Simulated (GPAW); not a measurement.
**How CdS (Greenockite) absorbs and reflects light**

Wanted: where CdS (Greenockite) starts to absorb, how strongly, and its refractive index. The cell comes from an older database entry, whose edges can differ from later determinations, mostly by under a per cent.

Calculated with GPAW 26.7.0; DFT, LDA, plane-wave PAW (GPAW data sets), scalar-relativistic, RPA, optical limit.

The database entry behind the starting cell differs from later determinations by our own check (about 0.35 % long), so it need not match the best structure at ambient conditions.

## 1. The structure

Symmetry: P6_3mc, No. 186, hexagonal system. The conventional cell has a = 4.150 Å, b = 4.150 Å, c = 6.737 Å, α = 90.00°, β = 90.00°, γ = 120.00°. Cd has 4 S at 2.53 to 2.54 Å nearest. Nearest to S lie 4 Cd at 2.53 to 2.54 Å. Farther neighbours and most contacts between anions are not listed.

As a file:

```
Cd S
1.0
     4.15000    0.00000    0.00000
    -2.07500    3.59401    0.00000
     0.00000    0.00000    6.73700
Cd S
2 2
Direct
  0.66667 0.33333 0.50000
  0.33333 0.66667 0.00000
  0.66667 0.33333 0.87500
  0.33333 0.66667 0.37500
```

## 2. Ground state

The self-consistent density comes first; it also tells whether there is a gap, which decides the occupations and the need for a Drude term.

This step: DFT, LDA, plane-wave PAW (GPAW data sets), scalar-relativistic, ground state (GPAW 26.7.0).

Input file gs.py:

```python
from ase import Atoms
from ase.dft.bandgap import bandgap
from gpaw import GPAW, PW, FermiDirac

atoms = Atoms(['Cd', 'Cd', 'S', 'S'],
              cell=[[4.149999999997, 0.000000000000, 0.000000000000],
                    [-2.074999999998, 3.594005425703, 0.000000000000],
                    [0.000000000000, 0.000000000000, 6.737000000000]],
              scaled_positions=[[0.666666666667, 0.333333333333, 0.500000000000],
                                [0.333333333333, 0.666666666667, 0.000000000000],
                                [0.666666666667, 0.333333333333, 0.875000000000],
                                [0.333333333333, 0.666666666667, 0.375000000000]],
              pbc=[True, True, True])
atoms.calc = GPAW(mode=PW(500), xc='LDA', kpts={'size': (6, 6, 4), 'gamma': True},
                  occupations=FermiDirac(0.05), maxiter=150, txt='gs.txt')
print('energy (eV)', atoms.get_potential_energy())
print('Fermi level (eV)', atoms.calc.get_fermi_level())
print('valence electrons', atoms.calc.get_number_of_electrons())
print('gap (eV)', bandgap(atoms.calc, output=None)[0])
print('direct gap (eV)', bandgap(atoms.calc, direct=True, output=None)[0])
atoms.calc.write('gs.gpw')
```

Run with:

```sh
$ OMP_NUM_THREADS=1 python gs.py
```

Numbers of over 12 decimals in the logs are rounded to 6 here.

What it wrote:

```text
__  _  _
 | _ |_)|_||  |
 |__||  | ||/\| - 26.7.0

Versions:
  Python: 3.12.14
  ASE:    3.29.0
  Numpy:  2.5.5
  Scipy:  1.18.1
  Libxc:  7.0.0

Input parameters:
  mode=PW(ecut=500.0),
  kpts=MonkhorstPack(size=(6, 6, 4), gamma=True),
  maxiter=150,
  occupations=Occupations(name='fermi-dirac', width=0.05, fixmagmom=False),
  xc=XC(name='LDA')

Diagonalizing LCAO Hamiltonian
Converting LCAO to pw mode

            S

            Cd
        S

        Cd

Atoms  # Å, Bohr magnetons
|   | symbol |         x |        y |        z |    initial magnetic moments |
| 0 |     Cd |  2.075000 | 1.198002 | 3.368500 | ( 0.0000,  0.0000,  0.0000) |
| 1 |     Cd | -0.000000 | 2.396004 | 0.000000 | ( 0.0000,  0.0000,  0.0000) |
| 2 |      S |  2.075000 | 1.198002 | 5.894875 | ( 0.0000,  0.0000,  0.0000) |
| 3 |      S | -0.000000 | 2.396004 | 2.526375 | ( 0.0000,  0.0000,  0.0000) |

Unit cell  # Å
| periodic |         x |        y |        z |  lengths |     angles |
|      yes |  4.150000 | 0.000000 | 0.000000 | 4.150000 |  90.000000 |
|      yes | -2.075000 | 3.594005 | 0.000000 | 4.150000 |  90.000000 |
|      yes |  0.000000 | 0.000000 | 6.737000 | 6.737000 | 120.000000 |

Number of symmetries: 6
Symmetry operations  # r_c * U_cc + t_c -> r_c
|   | kind |            matrix            |
| 0 |  σ   |  1, 1, 0,  0,-1, 0,  0, 0, 1 |
| 1 |  E   |  1, 0, 0,  0, 1, 0,  0, 0, 1 |
| 2 |  C3  |  0, 1, 0, -1,-1, 0,  0, 0, 1 |
| 3 |  σ   |  0,-1, 0, -1, 0, 0,  0, 0, 1 |
| 4 |  σ   | -1, 0, 0,  1, 1, 0,  0, 0, 1 |
| 5 |  C3  | -1,-1, 0,  1, 0, 0,  0, 0, 1 |

BZ-sampling:
  Number of BZ points: 144
  Number of IBZ points: 24

  Monkhorst-Pack size: [6, 6, 4]
  Monkhorst-Pack shift: [0.083333, 0.083333, 0.125]

K-points  # in reciprocal-cell coordinates
|     |                                coordinates |     weight |
|   0 | (  0.00000000,   0.00000000,   0.00000000) | 0.00694444 |
|   1 | (  0.00000000,   0.00000000,   0.25000000) | 0.01388889 |
|   2 | (  0.00000000,   0.00000000,   0.50000000) | 0.00694444 |
|   3 | (  0.16666667,   0.00000000,  -0.25000000) | 0.04166667 |
|   4 | (  0.16666667,   0.00000000,   0.00000000) | 0.04166667 |
|   5 | (  0.16666667,   0.00000000,   0.25000000) | 0.04166667 |
|   6 | (  0.16666667,   0.00000000,   0.50000000) | 0.04166667 |
|   7 | (  0.33333333,  -0.16666667,   0.00000000) | 0.04166667 |
|   8 | (  0.33333333,  -0.16666667,   0.25000000) | 0.08333333 |
|   9 | (  0.33333333,  -0.16666667,   0.50000000) | 0.04166667 |
| ... |                                            |            |
|  23 | (  0.50000000,   0.50000000,   0.50000000) | 0.02083333 |

Plane wave coefficients: 2566
Cutoff: 500.0 eV

Spin-components: 1 (collinear spins)
Bands:           26
Projectors:      22
Spin-degeneracy: 2
Datatype:        complex128

Parallelization:
  kpt:    1
  domain: 1
  band:   1

Density:
  Valence electrons: 36.0
  Components: 1
  Grid points: [24 24 35]
  Charge: 0.0  # |e|

Potential:
  Grid points: [24 24 35]

species:
  Cd:
    name:    Cadmium
    id:
    Z:       48.0
    valence: 12
    core:    36
    charge:  0.0  # [|e|]
    compensation charges:
      type: gauss
      rc: 0.38  # [Å]
      lmax: 2
    cutoffs:
      filter: 2.12  # [Å]
      core: 2.62  # [Å]
    projectors
    | kind |    occ | energy [eV] | rcut [Å] |
    |   5s |  2.000 |      -5.950 |    1.191 |
    |   5p |  0.000 |      -1.328 |    1.228 |
    |   4d | 10.000 |     -11.904 |    1.164 |
    |    s |        |      21.261 |    1.191 |
    |    p |        |      25.883 |    1.228 |
    |    d |        |      15.307 |    1.164 |

    Using partial waves for Cd as LCAO basis

  S:
    name:    Sulfur
    id:
    Z:       16.0
    valence: 6
    core:    10
    charge:  0.0  # [|e|]
    compensation charges:
      type: gauss
      rc: 0.24  # [Å]
      lmax: 2
    cutoffs:
      filter: 1.77  # [Å]
      core: 1.66  # [Å]
    projectors
    | kind |    occ | energy [eV] | rcut [Å] |
    |   3s |  2.000 |     -17.278 |    0.974 |
    |   3p |  4.000 |      -7.106 |    0.979 |
    |    s |        |       9.933 |    0.974 |
    |    p |        |      20.105 |    0.979 |
    |    d |        |       0.000 |    0.900 |

    Using partial waves for S as LCAO basis

Reference energy: -325721.101191  # eV

eigensolver:
  PPCG
  Converge bands: occupied
  niter=2

density mixing:
  MSR1-Mixer
  Pratt-step length: 0.05
  Maximum mixing coefficient: 0.75
  Old densities: 10
  SVD Regularization: 0.005
  Good broyden scale: 1.0
  Trust region scale: 1.0
  Backstep threshold: 4.0
  History deletion threshold: 6.0
  Fourier metric: weight=20.0, sigma=0.015

occupation numbers:
  Fermi-Dirac:
    width: 0.0500  # eV

poisson solver:
  ecut: 4000.0  # eV

xc functional:
  name: None

convergence criteria:
- Maximum [total energy] change in last 3 cyles: 0.0005 eV / valence electron
- Maximum integral of absolute [dens]ity change: 0.0001 electrons / valence electron
- Maximum integral of absolute [eigenst]ate change: 4e-08 eV^2 / valence electron
maximum number of iterations: 150

SCF iterations
|iter     |      energy | eigst |  dens |
|iter:   1||  -16.132239 | -0.38 |       |
|iter:   2||  -15.931401 | -1.98 | -1.15 |
|iter:   3||  -15.202131 | -1.25 | -1.19 |
|iter:   4||  -15.180963 | -2.99 | -1.70 |
|iter:   5||  -15.177371 | -3.47 | -2.16 |
|iter:   6||  -15.177314c| -4.88 | -2.77 |
|iter:   7||  -15.177318c| -6.34 | -3.51 |
|iter:   8||  -15.177318c| -7.62c| -4.36c|

Converged in 8 steps
SCF loop duration: 20.915 s (2.614 s/step)
Energy contributions relative to reference atoms: (reference = -325721.101191)

Energy contributions:
  Kinetic:          26.968690
  Coulomb:         -24.693953
  Zero:              0.192523
  External:          0.000000
  Xc:              -17.644577
  Entropy:          -0.000003
  Spinorbit:         0.000000
  ----------------------------
  Free energy:     -15.177320
  Extrapolated:    -15.177318

dipole moment: (-0.000005, -0.000019, -19.087776)  # |e|*Ang

Fermi level: 3.664
Eigenvalues  # (at kpt = [0.000, 0.000, 0.000])
| band index |      eig [eV] | occ [0-2] |
|          0 |        -9.125 |     2.000 |
|        ... |               |           |
|         10 |        -3.960 |     2.000 |
|         11 |        -3.625 |     2.000 |
|         12 |        -1.275 |     2.000 |
|         13 |         2.407 |     2.000 |
|         14 |         2.407 |     2.000 |
|         15 |         3.142 |     2.000 |
|         16 |         3.190 |     2.000 |
|         17 |         3.190 |     2.000 |
|         18 |         4.084 |     0.000 |
|         19 |         5.714 |     0.000 |
|         20 |         9.422 |     0.000 |
|         21 |         9.422 |     0.000 |
|         22 |         9.751 |     0.000 |
|         23 |        10.551 |     0.000 |
|         24 |        10.551 |     0.000 |
|         25 |        10.590 |     0.000 |

Gap: 0.894 eV
Transition (v -> c):
  (s=0, k=0, n=17, [0.00, 0.00, 0.00]) -> (s=0, k=0, n=18, [0.00, 0.00, 0.00])
No difference between direct/indirect transitions

--- standard output ---
energy (eV) -15.177318
Fermi level (eV) 3.663887
valence electrons 36.0
gap (eV) 0.894334
direct gap (eV) 0.894334
```

Wall time 23 s (1 thread of Arm Neoverse V2, shared host); peak memory 0.18 GiB.

This step gave:

```
energy                 : -15.18 eV
Fermi energy           : 3.664 eV
gap on the k-mesh      : 0.8943 eV
direct gap on the mesh : 0.8943 eV
electrons              : 36
```

There is a gap, 0.89 eV on this mesh (points off the mesh can give less), so no carriers' term is needed.

## 3. Bands for the response

At the fixed density, many empty bands are solved on the mesh of the response, since the spectrum sums over them.

This step: DFT, LDA, plane-wave PAW (GPAW data sets), scalar-relativistic, bands at fixed density (GPAW 26.7.0).

Input file nscf.py:

```python
from ase.dft.bandgap import bandgap
from gpaw import GPAW, FermiDirac

calc = GPAW('gs.gpw').fixed_density(kpts={'size': (12, 12, 6), 'gamma': True}, nbands=72, convergence={'bands': 66},
                                    occupations=FermiDirac(0.001), txt='nscf.txt')
print('gap (eV)', bandgap(calc, output=None)[0])
print('direct gap (eV)', bandgap(calc, direct=True, output=None)[0])
print('top band over the Fermi level (eV)', min(calc.get_eigenvalues(kpt=k)[65] for k in range(len(calc.get_ibz_k_points()))) - calc.get_fermi_level())
calc.write('full.gpw', mode='all')
```

Run with:

```sh
$ OMP_NUM_THREADS=1 python nscf.py
```

What it wrote:

```text
Diagonalizing LCAO Hamiltonian
Converting LCAO to pw mode
convergence criteria:
- Maximum integral of absolute [eigenst]ate change: 4e-08 eV^2 / valence electron
maximum number of iterations: 150

SCF iterations
|iter     |      energy | eigst |  dens |
|iter:   1||             | +3.58 |       |
|iter:   2||             | +2.34 |       |
|iter:   3||             | +1.31 |       |
|iter:   4||             | +0.37 |       |
|iter:   5||             | -0.30 |       |
|iter:   6||             | -0.78 |       |
|iter:   7||             | -1.24 |       |
|iter:   8||             | -1.62 |       |
|iter:   9||             | -2.01 |       |
|iter:  10||             | -2.37 |       |
|iter:  11||             | -2.74 |       |
|iter:  12||             | -3.10 |       |
|iter:  13||             | -3.47 |       |
|iter:  14||             | -3.85 |       |
|iter:  15||             | -4.26 |       |
|iter:  16||             | -4.64 |       |
|iter:  17||             | -5.04 |       |
|iter:  18||             | -5.42 |       |
|iter:  19||             | -5.80 |       |
|iter:  20||             | -6.14 |       |
|iter:  21||             | -6.44 |       |
|iter:  22||             | -6.71 |       |
|iter:  23||             | -6.96 |       |
|iter:  24||             | -7.19 |       |
|iter:  25||             | -7.39 |       |
|iter:  26||             | -7.59c|       |
SCF steps: 26
  __  _  _
 | _ |_)|_||  |
 |__||  | ||/\| - 26.7.0

Versions:
  Python: 3.12.14
  ASE:    3.29.0
  Numpy:  2.5.5
  Scipy:  1.18.1
  Libxc:  7.0.0

Input parameters:
  mode=PW(ecut=500.0),
  convergence={'bands': 66},
  gpts=array([24, 24, 35]),
  kpts=MonkhorstPack(size=(12, 12, 6), gamma=True),
  maxiter=150,
  nbands=72,
  occupations=Occupations(name='fermi-dirac', width=0.001, fixmagmom=False),
  parallel={},
  xc=XC(name='LDA')

--- standard output ---
gap (eV) 0.894334
direct gap (eV) 0.894334
top band over the Fermi level (eV) 29.650874216564
```

Wall time 12 min (1 thread); peak memory 0.52 GiB.

## 4. Dielectric function, RPA

Local fields let the induced charge screen the field inside the cell, which as a rule lowers ε, most along directions where the density is uneven.

This step: DFT, LDA, plane-wave PAW (GPAW data sets), scalar-relativistic, RPA, optical limit (GPAW 26.7.0).

Input file df.py:

```python
from gpaw.response.df import DielectricFunction

df = DielectricFunction('full.gpw', frequencies={'type': 'nonlinear', 'domega0': 0.03, 'omega2': 8},
                        ecut=50,
                        eta=0.15,
                        nbands=66,
                        txt='df.txt')
for direction in ['x', 'z']:
    df.get_dielectric_function(xc='RPA', direction=direction, filename=f'df_{direction}.csv')
```

Run with:

```sh
$ OMP_NUM_THREADS=1 python df.py
```

What it wrote:

```text
Using integrator: PointIntegrator
NonLinearFrequencyDescriptor(from 0.000 to 46.548 eV, 456 points)
Nonperiodic BCs:  [False False False]
Using integrator: PointIntegrator
NonLinearFrequencyDescriptor(from 0.000 to 46.548 eV, 456 points)
Nonperiodic BCs:  [False False False]

Calculating chi0 body with:
    Ground state adapter containing:
    Number of spins: 1
    Number of kpoints: 864
    Number of irreducible kpoints: 100
    Number of completely occupied states: 18
    Number of partially occupied states: 18

    Linear response parametrization:
    q_c: [0.0, 0.0, 0.0]
    Number of frequency points: 456
    Planewave cutoff: 50.0
    Number of bands: 66
    Number of planewaves: 97
    Broadening (eta): 0.15

Integrating chi0 body.

Symmetries of q_c:
    Direct symmetries (Uq -> q): 6
    Indirect symmetries (TUq -> q): 6
In total 12 allowed symmetries.

100 groups of equivalent kpoints. 88.425926% reduction.

Integral kind: spectral function

Calculating chi0 optical extensions with:
    Ground state adapter containing:
    Number of spins: 1
    Number of kpoints: 864
    Number of irreducible kpoints: 100
    Number of completely occupied states: 18
    Number of partially occupied states: 18

    Linear response parametrization:
    Number of frequency points: 456
    Planewave cutoff: 50.0
    Number of bands: 66
    Number of planewaves: 97
    Broadening (eta): 0.15
Integrating chi0 head and wings.

Symmetries of q_c:
    Direct symmetries (Uq -> q): 6
    Indirect symmetries (TUq -> q): 6
In total 12 allowed symmetries.

100 groups of equivalent kpoints. 88.425926% reduction.

Integral kind: spectral function wings
```

Run time: 68 s. Hardware: 1 thread; peak memory 0.46 GiB.

Read-outs, printed or worked out from the files:

- electronic dielectric constant ε∞, mean over x, y and z (by symmetry where fewer were run): 6.434
- centre of weight of the strongest loss peak in the window: 16.39 eV

(Part 1 of 2 ends here.)

[Machine, clock and banner lines and Python warnings are left out of the logs.]

[Logs are printed without paths, hosts, clocks, repeated set-up lines and the standing remarks that a program may print on its own settings, such as how far it seeks lower states.]

[Hosts, paths, dates, database ids (printed as entryN), source tags and the programs' standing remarks are cut or masked in the printed files.]
